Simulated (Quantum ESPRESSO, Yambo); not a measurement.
# Excitons of GaN (F-43m) on ever denser meshes, part 3 of 4

Wanted: excitons and ε₂ of GaN (F-43m), with cost.

Quantum ESPRESSO 7.5 and Yambo 5.3.0; PBE and many-body steps on it, plane waves. Known limits of the many-body steps: not at the basis limit; exchange with frozen shells missing; no spin-orbit coupling; bindings not settled in the k mesh.

So far. Step 10 (Finite momentum (q 3)): The lowest state lies at 2.441 eV.

## (12) Window without empty bands

Level of this step: Bethe-Salpeter equation on PBE with a scissors shift, plane waves, norm-conserving pseudopotentials (Yambo).

File bse10.in:

```
optics
bss
bse
em1s
dipoles
rim_cut
RandQpts= 1000000
RandGvec= 1 RL
Chimod= "HARTREE"
BSKmod= "SEX"
BSEmod= "resonant"
BSSmod= "d"
BSENGexx= 30 Ry
BSENGBlk= 6 Ry
% BSEQptR
 1 | 1 |
%
% BSEBands
 8 | 9 |
%
% BEnRange
 0 | 5 | eV
%
% BDmRange
 0.1 | 0.1 | eV
%
BEnSteps= 101
% BLongDir
 1 | 0 | 0 |
%
% BndsRnXs
 1 | 33 |
%
NGsBlkXs= 6 Ry
% LongDrXs
 1 | 1 | 1 |
%
% KfnQP_E
 0.26 | 1.0 | 1.0 |
%
WRbsWF
```

On the command line:

```sh
> OMP_NUM_THREADS=1 mpirun -n 4 yambo -F bse10.in -J bse10,bse3_W -C bse10 > bse10.log
```

The log of the run:

```text
 Yambo, version 5.3.0

 [02] CORE Variables Setup
 =========================

  [... cell, symmetries and grids as in the set-up ...]

  [02.05] Energies & Occupations
  ==============================

  [X] === General ===
  [X] Electronic Temperature                        :  0.000000  0.000000 [eV K]
  [X] Bosonic    Temperature                        :  0.000000  0.000000 [eV K]
  [X] Finite Temperature mode                       : no
  [X] El. density                                   :  0.78645E+24 [cm-3]
  [X] Fermi Level                                   :  10.59023 [eV]

  [X] === Gaps and Widths ===
  [X] Conduction Band Min                           :  1.758709 [eV]
  [X] Valence Band Max                              :  0.000000 [eV]
  [X] Filled Bands                                  :   9
  [X] Empty Bands                                   :   10   60
  [X] Direct Gap                                    :  1.758709 [eV]
  [X] Direct Gap localized at k                     :  1
  [X] Indirect Gap                                  :  1.758709 [eV]
  [X] Indirect Gap between kpts                     :  1  1
  [X] Last valence band width                       :  3.415581 [eV]
  [X] 1st conduction band width                     :  4.786272 [eV]

 [03] Transferred momenta grid and indexing
 ==========================================

 IBZ Q-points                                      :  16
 BZ  Q-points                                      :  216

 K/Q-points units:
 rlu = crystal or reduced units; cc = cartesian coordinates; iku = interal k-units

 Q [ 1]         [rlu]:  0.000000  0.000000  0.000000
 Q [ 2]         [rlu]:  0.28534E-17  0.28534E-17  0.16667
 Q [ 3]         [rlu]:  0.57068E-17  0.57068E-17  0.33333
[...]
[K+QP] === Gaps and Widths ===
  [K+QP] Conduction Band Min                        :  1.758709 [eV]
  [K+QP] Valence Band Max                           :  0.000000 [eV]
  [K+QP] Filled Bands                               :   9
  [K+QP] Empty Bands                                :   10   60
  [K+QP] Direct Gap                                 :  1.758709 [eV]
  [K+QP] Direct Gap localized at k                  :  1
  [K+QP] Indirect Gap                               :  1.758709 [eV]
  [K+QP] Indirect Gap between kpts                  :  1  1
  [K+QP] Last valence band width                    :  3.415581 [eV]
  [K+QP] 1st conduction band width                  :  4.786272 [eV]

  [coarse-grid] Minimum Bare Gap        [ev]:  1.758709
  [coarse-grid] Minimum Gap Correction  [ev]:  0.000000

  Eqp @ K [ 1]
   -15.9056     -13.5663     -13.5663     -13.5663     -13.2602     -13.2602    -0.126077E-7 -0.756754E-8
    0.00000   1.75871  10.35605  10.35605  10.35605  17.61427  18.84045  18.84045
   18.84045  19.79574  19.79574  22.71404  32.80200  32.80200  32.80200  45.87056
  Eqp @ K [ 2]
[...]
Eqp @ K [ 3]
[...]
Eqp @ K [ 8]
[...]
Eqp @ K [ 9]
[...]
[... 5 further rows ...]
   -3.41558   5.32127   7.92918  11.32713  11.38466  14.76833  20.61730  22.97798
   24.53379  27.12896  29.62953  30.55475  30.85506  31.78849  34.01463  38.07153

 [06] Dipoles
 ============

  [06.01] Setup: observables and procedures
  =========================================

  [WARNING] [r,Vnl^pseudo] included in position and velocity dipoles.

  [WARNING] In case H contains other non local terms, these are neglected

 [07] Static Dielectric Matrix
 =============================

 [RD./bse3_W//ndb.em1s_fragment_1]-----------------------------------------------
  X energy range                                   :  0.000000  0.000000 eV
  X damping range                                  :  0.001000  0.001000 eV

[ERROR] STOP signal received while in[08.01.01] Transition pre-analysis @q1
[ERROR] The whole BSE has zero dimension !
```

On 4 MPI ranks of Arm Neoverse V1, shared host.

The run stopped with an error.

The program's words: [ERROR] STOP signal received while in[08.01.01] Transition pre-analysis @q1 [ERROR] The whole BSE has zero dimension !

The fault put into this input: window without empty bands.

## (13) Empty states on the mesh, 8×8×8 mesh, 22 bands

This step: Quantum ESPRESSO 7.5; DFT, PBE, plane waves, norm-conserving pseudopotentials.

File pw.in:

```
&control
  calculation = 'nscf'
  prefix = 'x'
  outdir = 'o'
  pseudo_dir = 'pseudo'
/
&system
  ibrav = 0
  nat = 2
  ntyp = 2
  ecutwfc = 72.0
  nbnd = 22
  force_symmorphic = .true.
/
&electrons
  conv_thr = 1e-9
  electron_maxstep = 80
  diago_full_acc = .true.
  diago_thr_init = 5e-6
/
ATOMIC_SPECIES
  Ga 69.723 Ga.upf
  N 14.007 N.upf
CELL_PARAMETERS angstrom
  0.0000000000 2.2535006075 2.2535006075
  2.2535006075 0.0000000000 2.2535006075
  2.2535006075 2.2535006075 0.0000000000
ATOMIC_POSITIONS crystal
  Ga 0.0000000000 0.0000000000 0.0000000000
  N 0.7500000000 0.7500000000 0.7500000000
K_POINTS automatic
  8 8 8 0 0 0
```

On the command line:

```sh
> OMP_NUM_THREADS=1 mpirun -n 4 pw.x -nk 4 -in pw.in > pw.out
```

The log of the run:

```text
[banner, memory and clock lines left out]
Program PWSCF v.7.5 starts

     Atomic positions and unit cell read from directory:
     o/x.save/

     Message from routine setup:
     using ibrav=0 with symmetry is DISCOURAGED, use correct ibrav instead

     G-vector sticks info

     bravais-lattice index     =            0
     lattice parameter (alat)  =       6.0224  a.u.
     unit-cell volume          =     154.4542 (a.u.)^3
     number of atoms/cell      =            2
     number of atomic types    =            2
     number of electrons       =        18.00
[...]
-5.1511  -2.9554  -2.9554  -2.9075  -2.6706  -2.6706   9.0713  10.4298
    10.4298  13.4917  20.2332  21.1814  21.1814  27.8215  27.8215  27.8836
    30.1609  32.9335  32.9335  35.5493  42.3009  43.0795

          k = 0.1768 0.1768-0.1768 (  1588 PWs)   bands (ev):

    -4.7930  -2.9163  -2.9163  -2.6642  -2.6642  -2.5907   6.7446  10.0731
    10.0731  14.6821  19.4030  21.3967  21.3967  26.6208  27.4423  27.4423
    33.1917  36.0969  36.0969  39.3634  41.0009  41.8068

          k = 0.2652 0.2652-0.2652 (  1601 PWs)   bands (ev):

     [... further k-points ...]

     highest occupied, lowest unoccupied level (ev):    10.5902   12.3489

     XML data file, pseudopotentials, collected wavefunctions
```

Run time: 2.5 s. Hardware: 4 MPI ranks; peak memory 0.17 GiB; 9.7 s of CPU time.

Numbers from this step:

```
gap                                                           : 1.759 eV
k of the valence top                                          : 0, 0, 0
k of the conduction bottom                                    : 0, 0, 0
least direct gap                                              : 1.759 eV
k points computed                                             : 29
lowest point of the top converged band, above the valence top : 29.64 eV
```

On this mesh the gap is 1.759 eV.

## (14) Conversion and set-up

This step: Yambo 5.3.0; conversion and set-up on PBE, plane waves, norm-conserving pseudopotentials.

On the command line:

```sh
> (cd o/x.save; p2y > p2y.log; mv SAVE ../..); yambo > setup.log
```

The log of the run:

```text
 Yambo, version 5.3.0

 [02] CORE Variables Setup
 =========================

  [02.01] Unit cells
  ==================

  Cell kind             :  FCC
  Atoms in the cell     :  Ga  N
  number of Ga atoms    :  1
  number of N  atoms    :  1

  List of atomic masses
  Mass of Ga    :  69.72300
  Mass of N     :  14.00700

  List of atomic coordinates    : [cc]
  Ga1       :  0.000000  0.000000  0.000000  order 1
  N1       :  6.387748  6.387748  6.387748  order 2

  Alat factors          :  4.258499  4.258499  4.258499 [a.u.]
  Direct lattice volume :  154.4542 [a.u.]
[...]
Q [ 1]         [rlu]:  0.000000  0.000000  0.000000
 Q [ 2]         [rlu]:  0.53785E-17  0.53785E-17  0.12500
 Q [ 3]         [rlu]:  0.10757E-16  0.10757E-16  0.25000
[...]
Q [ 8]         [rlu]: -0.16998E-16  0.12500      0.37500
 Q [ 9]         [rlu]: -0.15630E-16  0.12500      0.50000
 Q [10]         [rlu]: -0.59137E-16  0.12500     -0.37500
     [... 17 further rows ...]
 Q [28]         [rlu]:  0.125000 -0.500000 -0.375000
 Q [29]         [rlu]:  0.250000 -0.500000 -0.250000

  [03.01] X indexes
  =================

   [03.01.01] Sigma indexes
   ========================

 [06] Game Over & Game summary
```

## (15) k mesh (8×8×8)

This step: Bethe-Salpeter equation on PBE with a scissors shift, plane waves, norm-conserving pseudopotentials.

File bse12.in:

```
optics
bss
bse
em1s
dipoles
rim_cut
RandQpts= 1000000
RandGvec= 1 RL
Chimod= "HARTREE"
BSKmod= "SEX"
BSEmod= "resonant"
BSSmod= "d"
BSENGexx= 30 Ry
BSENGBlk= 4 Ry
% BSEQptR
 1 | 1 |
%
% BSEBands
 7 | 14 |
%
% BEnRange
 0 | 6 | eV
%
% BDmRange
 0.1 | 0.1 | eV
%
BEnSteps= 121
% BLongDir
 1 | 0 | 0 |
%
% BndsRnXs
 1 | 22 |
%
NGsBlkXs= 4 Ry
% LongDrXs
 1 | 1 | 1 |
%
% KfnQP_E
 0.26 | 1.0 | 1.0 |
%
WRbsWF
```

On the command line:

```sh
> OMP_NUM_THREADS=1 mpirun -n 4 yambo -F bse12.in -J bse12 -C bse12 > bse12.log
```

The log of the run:

```text
 Yambo, version 5.3.0

 [02] CORE Variables Setup
 =========================

  [... cell, symmetries and grids as in the set-up ...]

  [02.05] Energies & Occupations
  ==============================

  [X] === General ===
  [X] Electronic Temperature                        :  0.000000  0.000000 [eV K]
  [X] Bosonic    Temperature                        :  0.000000  0.000000 [eV K]
  [X] Finite Temperature mode                       : no
  [X] El. density                                   :  0.78645E+24 [cm-3]
[...]
[08.01.04] Independent Particles properties @q1
   ===============================================

   ==========================================================

   [BSE] Exchange components :   459
   [BSE] Correlation components :   27  229

    [08.01.05.01] Screened interaction header I/O
    =============================================

    [08.01.05.02] Main kernel loop
    ==============================

    [08.01.05.03] Wave-Function Phases
    ==================================

    [BSE] WF phases found       :  76.35596 [o/o]

   [08.01.06] BSE solver(s) @q1
   ============================

   [08.01.07] Diago Solver @q1
   ===========================

 [11] Game Over & Game summary
```

This step gave:

```
transitions in the window                                      : 7680
direct gap of the transition levels                            : 2.019 eV
lowest state                                                   : 1.754 eV
first strong exciton (over a fiftieth of the strongest listed) : 1.754 eV
binding of the lowest state below the direct gap               : 0.2651 eV
Coulomb term of one mesh cell                                  : 0.3025 eV
```

The binding is 0.88 times the screened Coulomb term of one mesh cell (0.30 eV), so it is not shown settled.

The lowest state lies at 1.754 eV, 0.265 eV under the direct gap.

Field along x; broadening 0.1 eV; transition window only. Limits: finite bands, cutoff and mesh; exchange with frozen shells missing; no spin-orbit coupling; exciton not shown settled in the k mesh. ε₂ against photon energy; read off at these points:

```
photon energy (eV)     BSE  no electron-hole interaction
              0.00  0.0617                        0.0397
              0.15  0.0677                        0.0428
              0.30  0.0750                        0.0464
              0.50  0.0878                        0.0523
              0.65   0.101                        0.0580
              0.80   0.119                        0.0653
              0.95   0.146                        0.0749
              1.15   0.209                        0.0944
              1.30   0.310                         0.118
              1.45   0.563                         0.160
              1.60    1.51                         0.247
              1.75    4.82                         0.482
              1.80    4.01                         0.657
              1.95    1.14                          2.37
              2.10   0.571                          2.12
              2.25   0.453                         0.642
              2.45   0.520                         0.316
              2.60   0.762                         0.282
              2.75    1.53                         0.318
              2.90    5.05                         0.444
              3.00    9.53                         0.643
              3.10    4.76                          1.11
              3.25    1.62                          3.92
              3.40    1.10                          3.74
              3.55    1.44                          1.17
              3.75    3.54                         0.762
              3.90    1.94                          1.39
              4.05    3.70                          2.07
              4.15    5.21                          1.23
              4.20    3.96                          1.16
              4.40    2.89                          2.96
              4.55    7.27                          1.50
              4.60    7.78                          1.31
              4.70    4.30                          1.54
              4.85    3.89                          3.81
              5.05    6.12                          1.65
              5.20    8.70                          2.06
              5.35    10.4                          2.85
              5.40    10.8                          3.78
              5.50    7.17                          5.33
              5.70    4.85                          5.57
              5.85    5.04                          5.80
              6.00    13.1                          3.41
```

The program warns that the window of bands cuts a degenerate level, which breaks the symmetry of states and spectrum.

## (16) Empty states on the mesh, 10×10×10 mesh, 22 bands

This step: Quantum ESPRESSO 7.5; DFT, PBE, plane waves, norm-conserving pseudopotentials.

pw.in, as its differences from that of step 13:

```diff
@@ -31,2 +31,2 @@
 K_POINTS automatic
-  8 8 8 0 0 0
+  10 10 10 0 0 0
```

On the command line:

```sh
> OMP_NUM_THREADS=1 mpirun -n 4 pw.x -nk 4 -in pw.in > pw.out
```

The log of the run:

```text
[banner, memory and clock lines left out]
Program PWSCF v.7.5 starts

     Atomic positions and unit cell read from directory:
     o/x.save/

     Message from routine setup:
     using ibrav=0 with symmetry is DISCOURAGED, use correct ibrav instead

     G-vector sticks info

     bravais-lattice index     =            0
     lattice parameter (alat)  =       6.0224  a.u.
     unit-cell volume          =     154.4542 (a.u.)^3
     number of atoms/cell      =            2
     number of atomic types    =            2
     number of electrons       =        18.00
[...]
-5.2076  -2.9620  -2.9620  -2.9342  -2.6702  -2.6702   9.4987  10.4849
    10.4849  13.2004  20.4439  21.1082  21.1082  28.1137  28.1137  28.1596
    29.6799  32.3002  32.3002  34.8537  42.6602  43.2044

          k = 0.1414 0.1414-0.1414 (  1576 PWs)   bands (ev):

    -4.9402  -2.9313  -2.9313  -2.7622  -2.6690  -2.6690   7.6911  10.2240
    10.2240  14.2797  19.6565  21.3670  21.3670  27.0444  27.3554  27.3554
    31.9851  34.8928  34.8928  37.9541  41.1612  42.4284

          k = 0.2121 0.2121-0.2121 (  1603 PWs)   bands (ev):

     [... further k-points ...]

     highest occupied, lowest unoccupied level (ev):    10.5902   12.3489

     XML data file, pseudopotentials, collected wavefunctions
```

Elapsed: 3.4 s, on 4 MPI ranks; peak memory 0.16 GiB.

Numbers from this step:

* gap: 1.759 eV
* k of the valence top: 0, 0, 0
* k of the conduction bottom: 0, 0, 0
* least direct gap: 1.759 eV
* k points computed: 47
* lowest point of the top converged band, above the valence top: 29.20 eV

On this mesh the gap is 1.759 eV.

## (17) Conversion and set-up

This step: Yambo 5.3.0; conversion and set-up on PBE, plane waves, norm-conserving pseudopotentials.

On the command line:

```sh
> (cd o/x.save; p2y > p2y.log; mv SAVE ../..); yambo > setup.log
```

The log of the run:

```text
 Yambo, version 5.3.0

 [02] CORE Variables Setup
 =========================

  [02.01] Unit cells
  ==================

  Cell kind             :  FCC
  Atoms in the cell     :  Ga  N
  number of Ga atoms    :  1
  number of N  atoms    :  1

  List of atomic masses
  Mass of Ga    :  69.72300
  Mass of N     :  14.00700

  List of atomic coordinates    : [cc]
  Ga1       :  0.000000  0.000000  0.000000  order 1
  N1       :  6.387748  6.387748  6.387748  order 2

  Alat factors          :  4.258499  4.258499  4.258499 [a.u.]
  Direct lattice volume :  154.4542 [a.u.]
[...]
Q [ 1]         [rlu]:  0.000000  0.000000  0.000000
 Q [ 2]         [rlu]: -0.21427E-17 -0.21427E-17  0.10000
 Q [ 3]         [rlu]:  0.64851E-18  0.64851E-18  0.20000
[...]
Q [ 8]         [rlu]: -0.41477E-17  0.10000      0.20000
 Q [ 9]         [rlu]:  0.64851E-18  0.10000      0.30000
 Q [10]         [rlu]: -0.19561E-17  0.10000      0.40000
     [... 35 further rows ...]
 Q [46]         [rlu]:  0.200000  0.400000 -0.300000
 Q [47]         [rlu]:  0.200000 -0.500000 -0.300000

  [03.01] X indexes
  =================

   [03.01.01] Sigma indexes
   ========================

 [06] Game Over & Game summary
```

(Part 3 of 4 ends here.)

[Paths, hosts, dates, memory and timing lines, banners, echoed tables and standing remarks are left out of the program output.]

[Logs are printed without paths, hosts, clocks, repeated set-up lines and the standing remarks that a program may print on its own settings, such as how far it seeks lower states.]

[Runs of the session that timed out or met a known fault of the program may be left out.]

[Hosts, paths, dates, database ids (printed as entryN), source tags and the programs' standing remarks are cut or masked in the printed files.]
